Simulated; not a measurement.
# A convergence test on Cu2O (Cuprite): k mesh of the density

Wanted: the cheapest k mesh of the density that holds the LDA gap of Cu2O (Cuprite).

Method: DFT, LDA, plane waves, PAW.

The database entry behind the starting cell differs from later determinations by our own check (0.1 to 0.3 % short, probably kX units), so it need not match the best structure at ambient conditions.

## (1) The starting structure

It takes space group Pn-3m (No. 224, cubic). Conventional cell: a = 4.260 Å, b = 4.260 Å, c = 4.260 Å, α = 90.00°, β = 90.00°, γ = 90.00°. Nearest to Cu lie 2 O at 1.84 Å. Nearest to O lie 4 Cu at 1.84 Å. Farther neighbours and most contacts between anions are not listed.

The cell and positions come from the Crystallography Open Database and are kept as given unless a step says otherwise. The default PAW set here is soft_2. Its files were made with PBE.

## (2) k mesh of the density: 2×2×2

Contents of input.yaml:

```yaml
crystal:
  lattice:
    - [4.26, 0.0, 0.0]
    - [0.0, 4.26, 0.0]
    - [0.0, 0.0, 4.26]
  atoms:
    - { symbol: Cu, position: [0.25, 0.25, 0.25] }
    - { symbol: Cu, position: [0.25, 0.75, 0.75] }
    - { symbol: Cu, position: [0.75, 0.75, 0.25] }
    - { symbol: Cu, position: [0.75, 0.25, 0.75] }
    - { symbol: O, position: [0.0, 0.0, 0.0] }
    - { symbol: O, position: [0.5, 0.5, 0.5] }
kpoints:
  mp_grid: { grid: [2, 2, 2] }
  band_path:
    path: [[0.0, 0.0, 0.0], [0.0, 0.5, 0.0], [0.5, 0.5, 0.0], [0.5, 0.5, 0.5]]
    npoints: 1
hamiltonian:
  xc: lda
scf:
  occupations: { method: fixed }
  n_extra_bands: 6
output:
  eigenvalues: true
  forces: true
  stress: true
```

The run is started by

```sh
$ dft run input.yaml --threads 3 --pin off --max-ram 92160MiB --backend cuda --events-out ev --progress --plain --runs-dir out --devices 1 --max-vram 13GiB
```

Numbers of over 12 decimals in the logs are rounded to 6 here.

Log:

```text
scf.n_extra_bands = 6 over 44 filled bands (N_el = 88.0): the run solves 50 bands
GPUs: using 1 of 1 available (devices: 1).
Engine: dft, x86_64-unknown-linux-gnu
Pseudopotentials: kind: paw
Pseudopotential: Cu, paw, valence charge 19, recommended cutoff 420 eV (normal), Cu.paw
Pseudopotential: O, paw, valence charge 6, recommended cutoff 420 eV (normal), O.paw
Functional definition: SPW92
  exchange = slater_x
  correlation = pw_c
concurrent solve slots: 2 of 3 are kept, ahead of what memory takes: no pass of the eigensolver takes more rounds on 2
device memory: the entry about to start is reckoned to put 1.5 GiB on a device that reports 44.2 GiB free (of which the cap on the GPU budget leaves the run 13.0 GiB)
GPU FFT provider: cuFFT
GPU libraries: cuBLAS 13.8.2, cuFFT 12.4.0, cuSOLVER 12.3.4
Crystal: 6 atoms, lattice volume = 77.309 Å³
Basis set: ecut = 420 eV, 1503 PW (Γ)
Bands: 50, of which v1, the nominal top of the filled ones, is band 44 counted from 1 (43 counted from 0)
Symmetry: 48 space group operations
Space group: Pn-3m (ITA 224), of the structure as read, at distance tolerance 4.3e-5 Å
k-points: 4 of 8
Non-local potential: Cu, projectors of the file, l = 0: 3, l = 1: 2, l = 2: 3, l = 3: 1
Non-local potential: O, projectors of the file, l = 0: 2, l = 1: 2, l = 2: 1
PAW form: soft (Blöchl's): semilocal exchange-correlation on the pseudo side does not see the compensation charge
PAW frozen core: Cu, regenerated for the run's functional, and the local potential with it (the file was generated under x = pbe(κ = 0.804, μ = 0.219515), c = pbe(β = 0.066725))
PAW frozen core: O, regenerated for the run's functional, and the local potential with it (the file was generated under x = pbe(κ = 0.804, μ = 0.219515), c = pbe(β = 0.066725))
PAW one-centre angular grid: Cu, 590 points (default); XC on 64 Gauss nodes
PAW one-centre angular grid: O, 110 points (default); XC on 64 Gauss nodes
Initial density: superposition of atomic densities (neutral atoms: chi_scale 0, normalization atom), corrected by the library's trained network
Initial wavefunctions: pseudopotential atomic-orbital guess
GPU buffer pool allocated for 27000 grid points (all kernels)
GPU transforms: local potential and band sums: pruned to the plane-wave sphere, on 30×30×30
Functional: x = slater, c = lda
SCF iter   1: F=—  HF=-27330.106221 eV  |F-HF|=—  |Δ(HF+E_count)|=         —  Δρ=1.81e-2  dr2=1.28e-1  ethr=1.77e-3  ⟨swp⟩=4.8  Hψ=685  notcnv=0  defer=12
preconditioner: auto → Resta (q_TF=auto, 2.788 Å⁻¹)  ε∞=15.3  [insulator: Δε(μ)=0.528 eV  Ē_g=8.359 eV  n_scr=26 (ndim 8)  ℏωp=31.6 eV  f_vac=0.023  ε∞_Penn≈15.3]
SCF iter   2: F=—  HF=-27330.086357 eV  |F-HF|=—  |Δ(HF+E_count)|=   1.99e-2  Δρ=8.55e-3  dr2=3.71e-2  ethr=1.45e-4  ⟨swp⟩=2.5  Hψ=379  notcnv=0  defer=14
SCF iter   3: F=—  HF=-27330.073549 eV  |F-HF|=—  |Δ(HF+E_count)|=   1.28e-2  Δρ=3.96e-3  dr2=4.48e-3  ethr=4.21e-5  ⟨swp⟩=2.5  Hψ=366  notcnv=0  defer=14
SCF iter   4: F=—  HF=-27330.072848 eV  |F-HF|=—  |Δ(HF+E_count)|=   7.00e-4  Δρ=1.41e-3  dr2=5.58e-4  ethr=5.10e-6  ⟨swp⟩=2.0  Hψ=255  notcnv=0  defer=14
SCF iter   5: F=—  HF=-27330.072948 eV  |F-HF|=—  |Δ(HF+E_count)|=   9.93e-5  Δρ=2.46e-4  dr2=4.49e-5  ethr=6.34e-7  ⟨swp⟩=2.8  Hψ=308  notcnv=0  defer=8
SCF iter   6: F=—  HF=-27330.072764 eV  |F-HF|=—  |Δ(HF+E_count)|=   1.84e-4  Δρ=5.70e-5  dr2=2.57e-6  ethr=5.10e-8  ⟨swp⟩=1.0  Hψ=192  notcnv=0  defer=8
SCF iter   7: F=—  HF=-27330.072764 eV  |F-HF|=—  |Δ(HF+E_count)|=   3.79e-7  Δρ=4.39e-5  dr2=7.84e-7  ethr=2.92e-9  ⟨swp⟩=2.0  Hψ=294  notcnv=0  defer=8
SCF iter   8: F=-27330.072764 eV  HF=-27330.072764 eV  |F-HF|=1.02e-8  |Δ(HF+E_count)|=   2.08e-7  Δρ=5.03e-6  dr2=2.39e-8  ethr=1.14e-10  ⟨swp⟩=7.8  Hψ=910  notcnv=0
SCF 1 converged in 8 iterations: F = -27330.072764 eV  dr2 = 2.39e-8
[...]
concurrent solve slots: 2 of 3 are kept, ahead of what memory takes: no pass of the eigensolver takes more rounds on 2
device memory: the entry about to start is reckoned to put 1.0 GiB on a device that reports 54.9 GiB free (of which the cap on the GPU budget leaves the run 13.0 GiB)
NSCF: frozen V_eff on 4 k-points
SCF converged after 8 iterations
Free energy (F): -27330.072764 eV
Harris-Foulkes:  -27330.072764 eV  (|F-HF|=1.02e-8)
Internal energy: -27330.072764 eV  (E = F + TS)
E sigma→0 (E₀):  -27330.072764 eV
Fermi energy:    10.608334 eV
--- Per-component energies (eV) ---
  E_band       = -1847.948877
  E_kinetic    = 1544.859830
  E_local      = -19752.303993  (includes V_loc(G=0)·N_el)
  E_nonlocal   = 1696.653025
  E_hartree    = 8602.911331
  E_xc         = -493.519041
  E_vxc        = -638.396688  (∫ρ·V_xc dr)
  E_paw        = -6680.413129  (= ΣΔE_a)
  E_vpaw       = -1904.588647  (= ΣTr[D̂ρ^β])
  E_aug_tail   = 0.005879  (compensation charges beyond the density's cutoff)
  E_ewald      = -12250.259150
  E_core_change = 1.992483  (= ΣΔE_core)
  E_smearing   = -0.000000  (= −TS)
  E_closure    = -0.000000  (closes the sum)
  Σ components = -27330.072764   (vs F -27330.072764, Δ=0.00e0)
--- Forces (eV/Å), atoms counted from 1 ---
  atom   1  Cu    -0.00000000     0.00000000     0.00000000
  atom   2  Cu    -0.00000000    -0.00000000    -0.00000000
  atom   3  Cu    -0.00000000     0.00000000    -0.00000000
  atom   4  Cu    -0.00000000     0.00000000     0.00000000
  atom   5  O      0.00000000     0.00000000    -0.00000000
  atom   6  O      0.00000000     0.00000000     0.00000000
  max |Σ_I F_I| component: 6.69e-24 eV/Å
--- Stress (GPa, compression-positive) ---
       -6.241780      -0.000000       0.000000
       -0.000000      -6.241780       0.000000
        0.000000       0.000000      -6.241780
  P = ⅓ Tr σ = -6.2418 GPa (-62.418 kbar)
--- Band table (eV) ---
  k-point 0: bands = [... 40 lower, 9.0189, 10.6083, 10.6083, 10.6083, 11.1460, 11.7342, 11.7342, 18.4267, ... 2 higher]
  k-point 1: bands = [... 40 lower, 9.4290, 9.4290, 10.2004, 10.2004, 12.8669, 12.8669, 14.7435, 14.7435, ... 2 higher]
  k-point 2: bands = [... 40 lower, 9.4144, 9.4144, 9.9378, 9.9378, 12.4589, 12.4589, 14.4341, 14.4341, ... 2 higher]
  k-point 3: bands = [... 40 lower, 9.5981, 10.0254, 10.0254, 10.0254, 12.9796, 12.9796, 12.9796, 15.4356, ... 2 higher]
```

Wall time 5 s (1 × NVIDIA H100 80GB HBM3 (shared by 6 runs) with 3 threads of AMD EPYC 7R13 (Zen 3), shared host); peak memory 0.92 GiB.

The column dr2 measures how far the density is from self-consistency, as an energy; F and HF (Harris–Foulkes) agree once it is small.

This step gave:

- pressure: -6.242 GPa
- gap: 0.5376 eV
- valence top at: Γ
- conduction bottom at: Γ
- least direct gap: 0.5376 eV

The gap is direct, at Γ.

## (3) k mesh of the density: 4×4×4

input.yaml: that of step 2 with these lines changed.

```diff
@@ -13,3 +13,3 @@
 kpoints:
-  mp_grid: { grid: [2, 2, 2] }
+  mp_grid: { grid: [4, 4, 4] }
   band_path:
```

Log:

```text
[...]
GPUs: using 1 of 1 available (devices: 1).
[...]
GPU FFT provider: cuFFT
GPU libraries: cuBLAS 13.8.2, cuFFT 12.4.0, cuSOLVER 12.3.4
Crystal: 6 atoms, lattice volume = 77.309 Å³
Basis set: ecut = 420 eV, 1503 PW (Γ)
Bands: 50, of which v1, the nominal top of the filled ones, is band 44 counted from 1 (43 counted from 0)
[... 1 set-up line as in the run before ...]
[...]
k-point 0: bands = [... 40 lower, 8.9894, 10.5413, 10.5413, 10.5413, 11.0788, 11.7399, 11.7399, 18.3858, ... 2 higher]
  k-point 1: bands = [... 40 lower, 8.9992, 9.1719, 10.3878, 10.3878, 11.6062, 12.6618, 13.1196, 17.4903, ... 2 higher]
  k-point 2: bands = [... 40 lower, 9.3587, 9.3587, 10.1325, 10.1325, 12.7987, 12.7987, 14.7433, 14.7433, ... 2 higher]
  k-point 9: bands = [... 40 lower, 9.5258, 9.9741, 9.9741, 9.9741, 12.9559, 12.9559, 12.9559, 15.3829, ... 2 higher]
[key lines of the parts left out:]
SCF converged after 8 iterations
Free energy (F): -27330.460432 eV
Fermi energy:    10.541250 eV
P = ⅓ Tr σ = -8.2638 GPa (-82.638 kbar)
```

It took 3.6 s on 1 × NVIDIA H100 80GB HBM3 (shared by 6 runs) with 3 threads; peak memory 0.93 GiB.

This step gave:

```
pressure             : -8.264 GPa
gap                  : 0.5375 eV
valence top at       : k = Γ
conduction bottom at : Γ
least direct gap     : 0.5375 eV
```

The gap is 0.538 eV, as in the run before at this level.

## (4) k mesh of the density: 6×6×6 (the default)

input.yaml, the sections that differ from step 3:

```yaml
kpoints:
  mp_grid: { grid: [6, 6, 6] }
  band_path:
    path:
      - [[0.0, 0.0, 0.0], [0.0, 0.5, 0.0], [0.5, 0.5, 0.0], [0.0, 0.0, 0.0], [0.5, 0.5, 0.5], [0.0, 0.5, 0.0]]
      - [[0.5, 0.5, 0.5], [0.5, 0.5, 0.0]]
    npoints: 10
scf:
  occupations: { method: fermi_dirac, width: 0.02 }
  n_extra_bands: 6
output:
  eigenvalues: true
  forces: true
  stress: true
  write_density: true
  write_potential: true
  elf: true
  volumetric_format: npy
# crystal, hamiltonian: as in step 3
```

Log:

```text
[...]
GPUs: using 1 of 1 available (devices: 1).
[...]
GPU FFT provider: cuFFT
GPU libraries: cuBLAS 13.8.2, cuFFT 12.4.0, cuSOLVER 12.3.4
Crystal: 6 atoms, lattice volume = 77.309 Å³
Basis set: ecut = 420 eV, 1503 PW (Γ)
Bands: 50, of which v1, the nominal top of the filled ones, is band 44 counted from 1 (43 counted from 0)
[... 1 set-up line as in the run before ...]
[...]
k-point 0: bands = [... 40 lower, 8.9855, 10.5353, 10.5353, 10.5353, 11.0729, 11.7402, 11.7402, 18.3829, ... 2 higher]
  k-point 1: bands = [... 40 lower, 8.9620, 9.6684, 10.4653, 10.4653, 11.3144, 12.1801, 12.6628, 17.9379, ... 2 higher]
  k-point 2: bands = [... 40 lower, 9.1396, 9.1396, 10.2767, 10.2767, 11.9687, 13.2630, 13.2742, 16.5200, ... 2 higher]
  k-point 19: bands = [... 40 lower, 9.5190, 9.9691, 9.9691, 9.9691, 12.9546, 12.9546, 12.9546, 15.3790, ... 2 higher]
[key lines of the parts left out:]
SCF converged after 8 iterations
Free energy (F): -27330.471193 eV
Fermi energy:    10.816244 eV
P = ⅓ Tr σ = -8.3895 GPa (-83.895 kbar)
```

Wall time 8.9 s (1 × NVIDIA H100 80GB HBM3 (shared by 6 runs) with 3 threads); peak memory 0.92 GiB; 6.1 s of CPU time.

Numbers from this step:

| Property | Result |
| --- | --- |
| pressure | -8.390 GPa |
| gap | 0.5376 eV |
| valence top at | Γ |
| conduction bottom at | Γ |
| least direct gap | 0.5376 eV |

The gap is 0.538 eV, as in the run before at this level.

## (5) k mesh of the density: 8×8×8

input.yaml, the sections that differ from step 4:

```yaml
kpoints:
  mp_grid: { grid: [8, 8, 8] }
  band_path:
    path: [[0.0, 0.0, 0.0], [0.0, 0.5, 0.0], [0.5, 0.5, 0.0], [0.5, 0.5, 0.5]]
    npoints: 1
scf:
  occupations: { method: fixed }
  n_extra_bands: 6
output:
  eigenvalues: true
  forces: true
  stress: true
# crystal, hamiltonian: as in step 4
```

Log:

```text
[...]
GPUs: using 1 of 1 available (devices: 1).
[...]
GPU FFT provider: cuFFT
GPU libraries: cuBLAS 13.8.2, cuFFT 12.4.0, cuSOLVER 12.3.4
Crystal: 6 atoms, lattice volume = 77.309 Å³
Basis set: ecut = 420 eV, 1503 PW (Γ)
Bands: 50, of which v1, the nominal top of the filled ones, is band 44 counted from 1 (43 counted from 0)
[... 1 set-up line as in the run before ...]
[...]
k-point 0: bands = [... 40 lower, 8.9848, 10.5343, 10.5343, 10.5343, 11.0719, 11.7403, 11.7403, 18.3824, ... 2 higher]
  k-point 1: bands = [... 40 lower, 8.9696, 9.9425, 10.4946, 10.4946, 11.2090, 11.9956, 12.3739, 18.0711, ... 2 higher]
  k-point 2: bands = [... 40 lower, 8.9927, 9.1674, 10.3808, 10.3808, 11.5996, 12.6617, 13.1156, 17.4902, ... 2 higher]
  k-point 34: bands = [... 40 lower, 9.5178, 9.9683, 9.9683, 9.9683, 12.9544, 12.9544, 12.9544, 15.3784, ... 2 higher]
[key lines of the parts left out:]
SCF converged after 8 iterations
Free energy (F): -27330.472577 eV
Fermi energy:    10.534292 eV
P = ⅓ Tr σ = -8.4098 GPa (-84.098 kbar)
```

Elapsed: 6.8 s, on 1 × NVIDIA H100 80GB HBM3 (shared by 6 runs) with 3 threads; peak memory 0.93 GiB.

This step gave:

* pressure: -8.410 GPa
* gap: 0.5376 eV
* valence top at: Γ
* conduction bottom at: Γ
* least direct gap: 0.5376 eV

The gap is 0.538 eV, as in the run before at this level.

## (6) The series

Differences are against the last row; a negative gap means that bands overlap, and a run with a band path holds that path's time. Times are wall times on 1 × NVIDIA H100 80GB HBM3 (shared by 6 runs) with 3 threads of AMD EPYC 7R13 (Zen 3), shared host, good to a factor of about two.

| k mesh of the density | gap (eV) | direct gap (eV) | gap error (eV) | energy error (meV/atom) | irreducible k | time |
| --- | --- | --- | --- | --- | --- | --- |
| 2×2×2 | 0.538 | 0.538 | +0.0001 | +66.6 | 4 | 5 s |
| 4×4×4 | 0.538 | 0.538 | +0.000 | +2.0 | 10 | 3.6 s |
| 6×6×6 | 0.538 | 0.538 | +0.000 | +0.2 | 20 | 8.9 s |
| 8×8×8 | 0.538 | 0.538 | +0.000 | +0.0 | 35 | 6.8 s |

## (7) Summary of results

```yaml
2x2x2: 0.538 eV
4x4x4: 0.538 eV
6x6x6: 0.538 eV
8x8x8: 0.538 eV
```

The gap holds to 0.02 eV from 2×2×2 on, the cheapest setting tried. At 2×2×2 the gap is off by +0.0001 eV and the energy by +67 meV/atom. The gap is read over the mesh and added points near the edges, so meshes differ mainly through the density and, for a hybrid, the exchange operator. The runs have no spin polarisation. For a closed low-spin shell that is the natural state; where a d or f shell is open it is a constraint, and the gap is then not the crystal's own.

[Paths, hosts, dates, memory and timing lines, banners, echoed tables and standing remarks are left out of the program output.]

[Logs are printed without paths, hosts, clocks, repeated set-up lines and the standing remarks that a program may print on its own settings, such as how far it seeks lower states.]

[Runs of the session that timed out or met a known fault of the program may be left out.]

[Cells called generated may have been cut or substituted from an entry of the Crystallography Open Database or the Materials Project.]

[Hosts, paths, dates, database ids (printed as entryN), source tags and the programs' standing remarks are cut or masked in the printed files.]
